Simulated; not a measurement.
**Ru_Al in AlH3 (R-3c), charge +1**

How does the lattice of AlH3 (R-3c) respond to Ru_Al at charge +1, and which states lie at the filling edge? The model is a cell of 64 host atoms with 1 Al taken out and 1 Ru put in.

Method: plane-wave PAW DFT, PBEsol; relaxation and single points of a defect supercell at fixed charge in a uniform background.

## 1. Set-up

The cell holds 64 atoms: 15 Al, 48 H and 1 Ru. Its edges and angles: a = 9.317 Å, b = 9.317 Å, c = 9.317 Å, α = 55.6°, β = 55.6°, γ = 55.6°. It derives from AlH3 (space group R-3c). Nearest the centre at fractional (0.500, 0.500, 0.500): Ru58 at 0.00 Å, H56 at 1.72 Å, H23 at 1.72 Å, H28 at 1.72 Å, H43 at 1.72 Å, H13 at 1.72 Å, H38 at 1.72 Å, H27 at 3.09 Å. The cell carries charge +1.

Screening for the image-charge correction: ε∞ = (4.97, 4.97, 5.17), ε0 = (11.61, 11.61, 14.44), computed on the host (DFPT, PBEsol).

The cell's shortest repeat is 8.7 Å.

Spin is on, and the cell's moment is fixed at 2 μB.

## 2. Relaxing the atoms, PBEsol

Each atom starts 0.08 Å or so off its site in a random direction: a symmetric start keeps its symmetry, and would miss off-centre moves and Jahn–Teller distortions. Forces are taken at the zone centre alone. The cell holds 1 electron fewer than the neutral one, with a uniform background that keeps it neutral on the whole. The moment is locked at 2 μB to get this spin state; other moments, where tried, are runs of their own.

Input file qp1_M2.relax/input.yaml:

```yaml
crystal:
  lattice:
    - [4.34545329, 2.50884866, 7.8504545]
    - [-4.34545329, 2.50884866, 7.8504545]
    - [0.0, -5.01769722, 7.85045453]
  atoms:
    - { symbol: Al, position: [0.25, 0.25, 0.25] }
    - { symbol: Al, position: [0.0, 0.0, 0.0] }
    - { symbol: H, position: [0.20120597, 0.375, 0.04879403] }
    - { symbol: H, position: [0.375, 0.04879403, 0.20120597] }
    - { symbol: H, position: [0.45120597, 0.29879403, 0.125] }
    - { symbol: H, position: [0.125, 0.45120597, 0.29879403] }
    - { symbol: H, position: [0.29879403, 0.125, 0.45120597] }
    - { symbol: H, position: [0.04879403, 0.20120597, 0.375] }
    - { symbol: Al, position: [0.25, 0.25, 0.75] }
    - { symbol: Al, position: [0.0, 0.0, 0.5] }
    - { symbol: H, position: [0.20120597, 0.375, 0.54879403] }
    - { symbol: H, position: [0.375, 0.04879403, 0.70120597] }
    - { symbol: H, position: [0.45120597, 0.29879403, 0.625] }
    - { symbol: H, position: [0.125, 0.45120597, 0.79879403] }
    - { symbol: H, position: [0.29879403, 0.125, 0.95120597] }
    - { symbol: H, position: [0.04879403, 0.20120597, 0.875] }
    - { symbol: Al, position: [0.25, 0.75, 0.25] }
    - { symbol: Al, position: [0.0, 0.5, 0.0] }
    - { symbol: H, position: [0.20120597, 0.875, 0.04879403] }
    - { symbol: H, position: [0.375, 0.54879403, 0.20120597] }
    - { symbol: H, position: [0.45120597, 0.79879403, 0.125] }
    - { symbol: H, position: [0.125, 0.95120597, 0.29879403] }
    - { symbol: H, position: [0.29879403, 0.625, 0.45120597] }
    - { symbol: H, position: [0.04879403, 0.70120597, 0.375] }
    - { symbol: Al, position: [0.25, 0.75, 0.75] }
    - { symbol: Al, position: [0.0, 0.5, 0.5] }
    - { symbol: H, position: [0.20120597, 0.875, 0.54879403] }
    - { symbol: H, position: [0.375, 0.54879403, 0.70120597] }
    - { symbol: H, position: [0.45120597, 0.79879403, 0.625] }
    - { symbol: H, position: [0.125, 0.95120597, 0.79879403] }
    - { symbol: H, position: [0.29879403, 0.625, 0.95120597] }
    - { symbol: H, position: [0.04879403, 0.70120597, 0.875] }
    - { symbol: Al, position: [0.75, 0.25, 0.25] }
    - { symbol: Al, position: [0.5, 0.0, 0.0] }
    - { symbol: H, position: [0.70120597, 0.375, 0.04879403] }
    - { symbol: H, position: [0.875, 0.04879403, 0.20120597] }
    - { symbol: H, position: [0.95120597, 0.29879403, 0.125] }
    - { symbol: H, position: [0.625, 0.45120597, 0.29879403] }
    - { symbol: H, position: [0.79879403, 0.125, 0.45120597] }
    - { symbol: H, position: [0.54879403, 0.20120597, 0.375] }
    - { symbol: Al, position: [0.75, 0.25, 0.75] }
    - { symbol: Al, position: [0.5, 0.0, 0.5] }
    - { symbol: H, position: [0.70120597, 0.375, 0.54879403] }
    - { symbol: H, position: [0.875, 0.04879403, 0.70120597] }
    - { symbol: H, position: [0.95120597, 0.29879403, 0.625] }
    - { symbol: H, position: [0.625, 0.45120597, 0.79879403] }
    - { symbol: H, position: [0.79879403, 0.125, 0.95120597] }
    - { symbol: H, position: [0.54879403, 0.20120597, 0.875] }
    - { symbol: Al, position: [0.75, 0.75, 0.25] }
    - { symbol: Al, position: [0.5, 0.5, 0.0] }
    - { symbol: H, position: [0.70120597, 0.875, 0.04879403] }
    - { symbol: H, position: [0.875, 0.54879403, 0.20120597] }
    - { symbol: H, position: [0.95120597, 0.79879403, 0.125] }
    - { symbol: H, position: [0.625, 0.95120597, 0.29879403] }
    - { symbol: H, position: [0.79879403, 0.625, 0.45120597] }
    - { symbol: H, position: [0.54879403, 0.70120597, 0.375] }
    - { symbol: Al, position: [0.75, 0.75, 0.75] }
    - { symbol: Ru, position: [0.5, 0.5, 0.5], spin: 2.0 }
    - { symbol: H, position: [0.70120597, 0.875, 0.54879403] }
    - { symbol: H, position: [0.875, 0.54879403, 0.70120597] }
    - { symbol: H, position: [0.95120597, 0.79879403, 0.625] }
    - { symbol: H, position: [0.625, 0.95120597, 0.79879403] }
    - { symbol: H, position: [0.79879403, 0.625, 0.95120597] }
    - { symbol: H, position: [0.54879403, 0.70120597, 0.875] }
  host:
    repeats: [2, 2, 2]
    atoms:
      - { symbol: Al, position: [0.5, 0.5, 0.5] }
      - { symbol: Al, position: [0.0, 0.0, 0.0] }
      # ... 6 more atoms of the perfect host
total_charge: 1
basis:
  ecutwfc: 420
  xc_grid: 2
hamiltonian:
  xc: pbesol
kpoints:
  mp_grid: { grid: [1, 1, 1] }
magnetization:
  spin_polarized: true
  initial_magnetization: 2
  spin_locking: { lock_magnetization: hard }
scf:
  occupations: { method: fixed }
  max_iter: 100
output:
  forces: true
  charged_corrections:
    epsilon: [4.97, 4.97, 5.17]
    static_epsilon: [11.61, 11.61, 14.44]
    defect_position: [0.5, 0.5, 0.5]
relax:
  f_tol: 0.01
  max_steps: 80
  random_displacement: { amplitude: 0.08, seed: 7917 }
checkpoint:
  write: "../qp1_M2.relax.run"
  compress: false
  write_wavefunctions: true
  write_every: 100000
```

Command:

```sh
$ dft run input.yaml --threads 2 --pin off --max-ram 3768MiB --backend cpu --events-out ev --progress --plain --runs-dir out
```

Numbers of over 12 decimals in the logs are rounded to 6 here.

The log of the run:

```text
[... repeated set-up lines and file paths are left out, and long positions are rounded to six places ...]
Engine: dft, aarch64-unknown-linux-gnu
Pseudopotentials: kind: paw
Pseudopotential: Al, paw, valence charge 3, recommended cutoff 420 eV (normal), Al.paw
Pseudopotential: H, paw, valence charge 1, recommended cutoff 420 eV (normal), H.paw
Pseudopotential: Ru, paw, valence charge 16, recommended cutoff 420 eV (normal), Ru.paw
Functional definition: PBEsol
  exchange = pbesol_x
  correlation = pbesol_c
Crystal: 64 atoms, lattice volume = 513.518 Å³
Basis set: ecut = 420 eV, 10017 PW (Γ), exchange–correlation on 128×128×128 points (8 copies of the dense FFT grid, shifted against one another)
Bands: 119, of which v1, the nominal top of the filled ones, is band 54 counted from 1 (53 counted from 0)
Symmetry: 1 space group operations
k-points: 1
Non-local potential: Al, projectors of the file, l = 0: 2, l = 1: 2, l = 2: 1
Non-local potential: H, projectors of the file, l = 0: 2, l = 1: 1
Non-local potential: Ru, projectors of the file, l = 0: 3, l = 1: 2, l = 2: 2, l = 3: 1
PAW form: soft (Blöchl's): semilocal exchange-correlation on the pseudo side does not see the compensation charge
PAW frozen core: Al, regenerated for the run's functional, and the local potential with it (the file was generated under x = pbe(κ = 0.804, μ = 0.219515), c = pbe(β = 0.066725))
PAW frozen core: Ru, regenerated for the run's functional, and the local potential with it (the file was generated under x = pbe(κ = 0.804, μ = 0.219515), c = pbe(β = 0.066725))
PAW one-centre angular grid: Al, 110 points (default); XC on 64 Gauss nodes
PAW one-centre angular grid: H, 110 points (default); XC on 64 Gauss nodes
PAW one-centre angular grid: Ru, 590 points (default); XC on 64 Gauss nodes
Initial density: superposition of atomic densities (chi_scale 0.1, normalization cell, long waves kept (reshape's long-wave potential 0.10 eV rms))
Starting moments: Σ|m| = 2 μB on 1 of 64 sites
Initial wavefunctions: pseudopotential atomic-orbital guess
Functional: x = pbesol(κ = 0.804, μ = 0.123457), c = pbesol(β = 0.046)
SCF iter   1: F=—  HF=-14450.362057 eV  |F-HF|=—  |Δ(HF+E_count)|=         —  Δρ=6.15e-2 (↑6.15e-2 ↓5.45e-2)  dr2=1.00e2  dr2_m=4.75e-1  M=2.000 μB ∫|m|=2.771 μB  β_m=0.30  ethr=3.10e-3  ⟨swp⟩=6.5  Hψ=861  notcnv=0  defer=113
preconditioner: auto → Resta (q_TF=auto, 2.104 Å⁻¹)  ε∞=3.0  [insulator: Δε(μ)=0.254 eV  Ē_g=11.677 eV  n_scr=70 (ndim 8)  ℏωp=16.4 eV  f_vac=0.000  ε∞_Penn≈3.0]
spin=Collinear: Resta preconditioning applied to the charge; magnetization (m = ρ↑ − ρ↓) channel mixes plain (no charge-response kernel on spin).
SCF iter   2: F=—  HF=-14440.639121 eV  |F-HF|=—  |Δ(HF+E_count)|=    9.72e0  Δρ=4.79e-2 (↑3.05e-2 ↓4.79e-2)  dr2=4.09e1  dr2_m=1.49e0  M=2.000 μB ∫|m|=2.249 μB  β_m=0.28  ethr=3.10e-3  ⟨swp⟩=4.0  Hψ=447  notcnv=0  defer=126
SCF iter   3: F=—  HF=-14436.762625 eV  |F-HF|=—  |Δ(HF+E_count)|=    3.88e0  Δρ=2.87e-2 (↑2.64e-2 ↓2.87e-2)  dr2=1.26e1  dr2_m=3.23e-1  M=2.000 μB ∫|m|=2.209 μB  β_m=0.35  ethr=3.10e-3  ⟨swp⟩=3.0  Hψ=372  notcnv=0  defer=124
SCF iter   4: F=—  HF=-14433.879799 eV  |F-HF|=—  |Δ(HF+E_count)|=    2.88e0  Δρ=1.06e-2 (↑1.06e-2 ↓9.99e-3)  dr2=1.49e0  dr2_m=7.69e-2  M=2.000 μB ∫|m|=2.249 μB  β_m=0.38  ethr=3.10e-3  ⟨swp⟩=2.5  Hψ=366  notcnv=0  defer=125
SCF iter   5: F=—  HF=-14433.490223 eV  |F-HF|=—  |Δ(HF+E_count)|=   3.90e-1  Δρ=1.00e-2 (↑2.90e-3 ↓1.00e-2)  dr2=6.83e-1  dr2_m=1.39e-1  M=2.000 μB ∫|m|=2.263 μB  β_m=0.62  ethr=1.38e-3  ⟨swp⟩=3.0  Hψ=226  notcnv=0  defer=126
SCF iter   6: F=—  HF=-14433.474215 eV  |F-HF|=—  |Δ(HF+E_count)|=   1.60e-2  Δρ=3.50e-3 (↑1.24e-3 ↓3.50e-3)  dr2=3.84e-2  dr2_m=1.74e-2  M=2.000 μB ∫|m|=2.246 μB  β_m=0.59  ethr=6.32e-4  ⟨swp⟩=2.0  Hψ=188  notcnv=0  defer=119
SCF iter   7: F=—  HF=-14433.483318 eV  |F-HF|=—  |Δ(HF+E_count)|=   9.10e-3  Δρ=1.41e-3 (↑5.79e-4 ↓1.41e-3)  dr2=3.06e-2  dr2_m=1.90e-3  M=2.000 μB ∫|m|=2.234 μB  β_m=0.80  ethr=3.56e-5  ⟨swp⟩=2.5  Hψ=303  notcnv=0  defer=126
SCF iter   8: F=—  HF=-14433.482494 eV  |F-HF|=—  |Δ(HF+E_count)|=   8.25e-4  Δρ=6.40e-4 (↑1.75e-4 ↓6.40e-4)  dr2=2.21e-3  dr2_m=4.26e-4  M=2.000 μB ∫|m|=2.226 μB  β_m=0.74  ethr=2.83e-5  ⟨swp⟩=2.5  Hψ=185  notcnv=0  defer=126
SCF iter   9: F=—  HF=-14433.482717 eV  |F-HF|=—  |Δ(HF+E_count)|=   2.24e-4  Δρ=5.04e-4 (↑1.04e-4 ↓5.04e-4)  dr2=1.30e-3  dr2_m=3.84e-4  M=2.000 μB ∫|m|=2.225 μB  β_m=0.73  ethr=2.04e-6  ⟨swp⟩=2.0  Hψ=241  notcnv=0  defer=120
SCF iter  10: F=—  HF=-14433.482752 eV  |F-HF|=—  |Δ(HF+E_count)|=   3.44e-5  Δρ=3.32e-4 (↑2.66e-5 ↓3.32e-4)  dr2=1.09e-3  dr2_m=1.39e-4  M=2.000 μB ∫|m|=2.226 μB  β_m=0.87  ethr=1.21e-6  ⟨swp⟩=1.0  Hψ=122  notcnv=0  defer=120
SCF iter  11: F=—  HF=-14433.482702 eV  |F-HF|=—  |Δ(HF+E_count)|=   4.95e-5  Δρ=1.18e-4 (↑1.21e-5 ↓1.18e-4)  dr2=1.25e-4  dr2_m=1.78e-5  M=2.000 μB ∫|m|=2.226 μB  β_m=0.92  ethr=1.01e-6  ⟨swp⟩=1.0  Hψ=122  notcnv=0  defer=120
SCF iter  12: F=—  HF=-14433.482694 eV  |F-HF|=—  |Δ(HF+E_count)|=   8.14e-6  Δρ=3.72e-5 (↑4.42e-6 ↓3.72e-5)  dr2=1.30e-5  dr2_m=1.90e-6  M=2.000 μB ∫|m|=2.226 μB  β_m=0.90  ethr=1.16e-7  ⟨swp⟩=1.5  Hψ=176  notcnv=0  defer=120
SCF iter  13: F=—  HF=-14433.482694 eV  |F-HF|=—  |Δ(HF+E_count)|=   5.45e-7  Δρ=8.63e-6 (↑2.42e-6 ↓8.63e-6)  dr2=2.91e-7  dr2_m=9.34e-8  M=2.000 μB ∫|m|=2.226 μB  β_m=0.86  ethr=2.31e-9  ⟨swp⟩=2.5  Hψ=585  notcnv=0
SCF iter  14: F=-14433.482693 eV  HF=-14433.482694 eV  |F-HF|=1.83e-7  |Δ(HF+E_count)|=   6.65e-9  Δρ=5.77e-6 (↑8.36e-7 ↓5.77e-6)  dr2=2.35e-7  dr2_m=3.61e-8  M=2.000 μB ∫|m|=2.226 μB  ethr=2.70e-10  ⟨swp⟩=3.0  Hψ=440  notcnv=0
SCF 1 converged in 14 iterations: F = -14433.482693 eV  dr2 = 2.35e-7
  greatest PAW one-centre occupation: 0.999 electrons in one spin orbital (limit 2), on the Ru atom at site 57 (counted from 0), in its partial waves of l = 0
relax step   1: F+E_penalty+E_count = -14433.48269343 eV  Δ(F+E_penalty+E_count) = +0.000e0 eV  max|allowed force component| = 1.622e0 eV/Å  Δτ_max = 0.0000 Å  (14 SCF iters, dr2 threshold 2.50e-6 eV, accepted)
[... the SCF cycles and remarks between the steps are left out from here to the last step ...]
relax step   2: F+E_penalty+E_count = -14434.82258472 eV  Δ(F+E_penalty+E_count) = -1.340e0 eV  max|allowed force component| = 5.653e-1 eV/Å  Δτ_max = 0.1943 Å  (10 SCF iters, dr2 threshold 1.00e-4 eV, accepted)
relax step   3: F+E_penalty+E_count = -14435.11027490 eV  Δ(F+E_penalty+E_count) = -2.877e-1 eV  max|allowed force component| = 5.271e-1 eV/Å  Δτ_max = 0.2000 Å  (8 SCF iters, dr2 threshold 2.00e-5 eV, accepted)
[...]
relax step   8: F+E_penalty+E_count = -14435.46947658 eV  Δ(F+E_penalty+E_count) = -7.237e-3 eV  max|allowed force component| = 9.164e-2 eV/Å  Δτ_max = 0.0625 Å  (7 SCF iters, dr2 threshold 1.45e-6 eV, accepted)
relax step   9: F+E_penalty+E_count = -14435.47390388 eV  Δ(F+E_penalty+E_count) = -4.427e-3 eV  max|allowed force component| = 5.586e-2 eV/Å  Δτ_max = 0.0241 Å  (7 SCF iters, dr2 threshold 7.51e-7 eV, accepted)
relax step  10: F+E_penalty+E_count = -14435.47585195 eV  Δ(F+E_penalty+E_count) = -1.948e-3 eV  max|allowed force component| = 4.888e-2 eV/Å  Δτ_max = 0.0258 Å  (6 SCF iters, dr2 threshold 1.16e-6 eV, accepted)
relax step  11: F+E_penalty+E_count = -14435.47690953 eV  Δ(F+E_penalty+E_count) = -1.058e-3 eV  max|allowed force component| = 2.855e-2 eV/Å  Δτ_max = 0.0238 Å  (6 SCF iters, dr2 threshold 8.88e-7 eV, accepted)
relax step  12: F+E_penalty+E_count = -14435.47747630 eV  Δ(F+E_penalty+E_count) = -5.668e-4 eV  max|allowed force component| = 2.800e-2 eV/Å  Δτ_max = 0.0213 Å  (7 SCF iters, dr2 threshold 2.78e-7 eV, accepted)
relax step  13: F+E_penalty+E_count = -14435.47779480 eV  Δ(F+E_penalty+E_count) = -3.185e-4 eV  max|allowed force component| = 1.634e-2 eV/Å  Δτ_max = 0.0144 Å  (7 SCF iters, dr2 threshold 2.68e-7 eV, accepted)
SCF iter   1: F=—  HF=-14435.477781 eV  |F-HF|=—  |Δ(HF+E_count)|=         —  Δρ=1.66e-4 (↑1.58e-4 ↓1.66e-4)  dr2=3.00e-4  dr2_m=2.96e-5  M=2.000 μB ∫|m|=2.076 μB  β_m=0.30  ethr=2.76e-6  ⟨swp⟩=4.0  Hψ=430  notcnv=0  defer=126
SCF iter   2: F=—  HF=-14435.477734 eV  |F-HF|=—  |Δ(HF+E_count)|=   4.68e-5  Δρ=1.14e-4 (↑1.11e-4 ↓1.14e-4)  dr2=1.29e-4  dr2_m=1.47e-5  M=2.000 μB ∫|m|=2.076 μB  β_m=0.55  ethr=2.78e-7  ⟨swp⟩=1.0  Hψ=254  notcnv=0  defer=116
SCF iter   3: F=—  HF=-14435.477721 eV  |F-HF|=—  |Δ(HF+E_count)|=   1.33e-5  Δρ=7.53e-5 (↑5.56e-5 ↓7.53e-5)  dr2=1.46e-4  dr2_m=2.02e-6  M=2.000 μB ∫|m|=2.076 μB  β_m=0.44  ethr=1.19e-7  ⟨swp⟩=2.0  Hψ=228  notcnv=0  defer=116
SCF iter   4: F=—  HF=-14435.477703 eV  |F-HF|=—  |Δ(HF+E_count)|=   1.71e-5  Δρ=8.39e-6 (↑7.61e-6 ↓8.39e-6)  dr2=1.06e-6  dr2_m=6.28e-8  M=2.000 μB ∫|m|=2.076 μB  β_m=0.65  ethr=1.19e-7  ⟨swp⟩=2.0  Hψ=192  notcnv=0  defer=116
SCF iter   5: F=—  HF=-14435.477950 eV  |F-HF|=—  |Δ(HF+E_count)|=   2.47e-4  Δρ=1.90e-6 (↑1.90e-6 ↓1.78e-6)  dr2=5.69e-8  dr2_m=2.55e-9  M=2.000 μB ∫|m|=2.076 μB  β_m=0.64  ethr=9.26e-11  ⟨swp⟩=2.5  Hψ=585  notcnv=0
SCF iter   6: F=-14435.477950 eV  HF=-14435.477950 eV  |F-HF|=1.70e-9  |Δ(HF+E_count)|=   6.01e-9  Δρ=6.01e-7 (↑5.94e-7 ↓6.01e-7)  dr2=3.79e-9  dr2_m=5.40e-10  M=2.000 μB ∫|m|=2.076 μB  ethr=5.27e-11  ⟨swp⟩=2.0  Hψ=528  notcnv=0
SCF 14 converged in 6 iterations: F = -14435.477950 eV  dr2 = 3.79e-9
relax step  14: F+E_penalty+E_count = -14435.47795015 eV  Δ(F+E_penalty+E_count) = -1.553e-4 eV  max|allowed force component| = 8.556e-3 eV/Å  Δτ_max = 0.0062 Å  (6 SCF iters, accepted)
NSCF: frozen V_eff on 1 k-points
the band table was solved once a step of the walk had ended and its energy, with any forces and stress, was formed, with the checks that follow a solve (1572 applications of the Hamiltonian). They found nothing against the state; [...]
SCF converged after 6 iterations
Stability checked in part: among states of this total moment the steps that led to this state did not find it unstable. No probe was made; neither looks for a lower state of another moment (fixed_total_moment; see scf.lower_state_search)
Magnetization: 2.0000 μB (55.0000 up, 53.0000 down)
Absolute magnetization: 2.0786 μB (∫|ρ↑−ρ↓|, with the PAW one-centre terms)
Spin contamination: 0.0050 ħ² per cell (⟨S²⟩ above its minimum at these occupations)
Per-site moments (μB) at R_I (Å): [(0.00202871, 0.716330), (0.000758065, 0.705105), (0.000643603, 0.720147), [... 61 left out ...]
Free energy (F): -14435.477950 eV
Harris-Foulkes:  -14435.477950 eV  (|F-HF|=1.70e-9)
Internal energy: -14435.477950 eV  (E = F + TS)
E sigma→0 (E₀):  -14435.477950 eV
Fermi energy:    2.677641 (↑ 2.677641, ↓ 2.103530) eV
--- Per-component energies (eV) ---
  E_band       = -498.602464
  E_kinetic    = 1517.705586
  E_local      = -3989.756315  (includes V_loc(G=0)·N_el)
  E_nonlocal   = 554.786815
  E_hartree    = 1471.112134
  E_xc         = -1196.642709
  E_vxc        = -1219.487812  (∫ρ·V_xc dr)
  E_paw        = -10241.530579  (= ΣΔE_a)
  E_vpaw       = -304.015338  (= ΣTr[D̂ρ^β])
  E_aug_tail   = -0.059396  (compensation charges beyond the density's cutoff)
  E_ewald      = -2551.633866
  E_core_change = 0.540381  (= ΣΔE_core)
  E_smearing   = -0.000000  (= −TS)
  E_closure    = -0.000000  (closes the sum)
  E_deformation_potential = 10.989317  (in the stress; not in F)
  Σ components = -14435.477950   (vs F -14435.477950, Δ=0.00e0)
--- Forces (eV/Å), atoms counted from 1 ---
  atom   1  Al    -0.00059352     0.00036242    -0.00289330
  atom   2  Al     0.00141633    -0.00228244    -0.00277406
  [... 10 atoms left out ...]
  atom  13  H     -0.00320863     0.00030049     0.00190633
  [... 9 atoms left out ...]
  atom  23  H      0.00262259     0.00046614     0.00015406
  [... 3 atoms left out ...]
  atom  27  H     -0.00015493    -0.00082663     0.00147159
  atom  28  H      0.00218800     0.00054112     0.00097722
  [... 9 atoms left out ...]
  atom  38  H     -0.00073688    -0.00020703    -0.00005682
  [... 4 atoms left out ...]
  atom  43  H      0.00048084    -0.00279839     0.00294524
  [... 4 atoms left out ...]
  atom  48  H     -0.00032736     0.00070821    -0.00016353
  [... 3 atoms left out ...]
  atom  52  H      0.00082372     0.00139995     0.00086671
  [... 3 atoms left out ...]
  atom  56  H     -0.00004074    -0.00080085     0.00102803
  [... 1 atom left out ...]
  atom  58  Ru    -0.00855608     0.00151077    -0.00149145
  [... 6 atoms left out ...]
  max |Σ_I F_I| component: 1.14e-5 eV/Å
--- Charged-cell corrections in eV (Makov–Payne, q = +1.000 e, ε = [11.610, 11.610, 14.440]) ---
  F (periodic)     = -14435.477950  (uncorrected; the corrections below are reported, never added to it)
  E_corr1          = +0.207983  (monopole, q²α_M/2ε̄L, of the cell on which ε is isotropic)
  F Makov-Payne    = -14435.269967  (F + E_corr1; no measured alignment; for a localised charge, not one spread in a band: unchecked)
  no potential alignment in this run, which stands beside a crystal: run the host's input off dft write-host-input, and read the two finished runs by dft place-levels (neither reads a slab, a wire or a sheet, whose cell leaves a vacuum)
--- Band table (eV) ---
  k-point 0 ↑: bands = ["-69.9808", "-40.3691", "-39.9418", "-39.8129", [... 111 left out ...] "13.2686", "13.4021", "13.4876", "13.6775"]
  k-point 0 ↓: bands = ["-69.2466", "-39.3341", "-39.3077", "-39.1728", [... 111 left out ...] "13.3224", "13.4490", "13.5436", "13.7696"]
--- Relaxed structure (14 steps of the walk, 14 accepted, 0 SCFs on fresh bases) ---
  F+E_penalty+E_count = -14435.47795015 eV   max|allowed force component| = 8.556e-3 eV/Å
  atoms:
    - { symbol: Al, position: [0.250960, 0.250462, 0.248738] }
    - { symbol: Al, position: [-0.002821, 0.003465, 0.003114] }
    [... 10 atoms left out ...]
    - { symbol: H, position: [0.452390, 0.279203, 0.672916] }
    [... 9 atoms left out ...]
    - { symbol: H, position: [0.314074, 0.620866, 0.458222] }
    [... 3 atoms left out ...]
    - { symbol: H, position: [0.202513, 0.889756, 0.543522] }
    - { symbol: H, position: [0.398505, 0.545894, 0.649939] }
    [... 9 atoms left out ...]
    - { symbol: H, position: [0.633655, 0.485764, 0.256459] }
    [... 4 atoms left out ...]
    - { symbol: H, position: [0.685297, 0.392670, 0.548952] }
    [... 4 atoms left out ...]
    - { symbol: H, position: [0.541763, 0.198000, 0.900066] }
    [... 3 atoms left out ...]
    - { symbol: H, position: [0.899346, 0.544046, 0.195532] }
    [... 3 atoms left out ...]
    - { symbol: H, position: [0.563006, 0.648671, 0.379613] }
    [... 1 atom left out ...]
    - { symbol: Ru, position: [0.516449, 0.455778, 0.483904] }
    [... 6 atoms left out ...]
```

It took 88 s on 2 threads of Arm Neoverse V2, shared host; peak memory 0.75 GiB.

[end of part 1 of 2]

[Logs are printed without paths, hosts, clocks, repeated set-up lines and the standing remarks that a program may print on its own settings, such as how far it seeks lower states.]

[Hosts, paths, dates, database ids (printed as entryN), source tags and the programs' standing remarks are cut or masked in the printed files.]

[A defect's name tells the site on which it was built; relaxed atoms can leave that site.]

[For some hosts the program warned that the k-mesh of the response run may be too coarse for force constants and the static dielectric constant; such warnings are not shown here.]
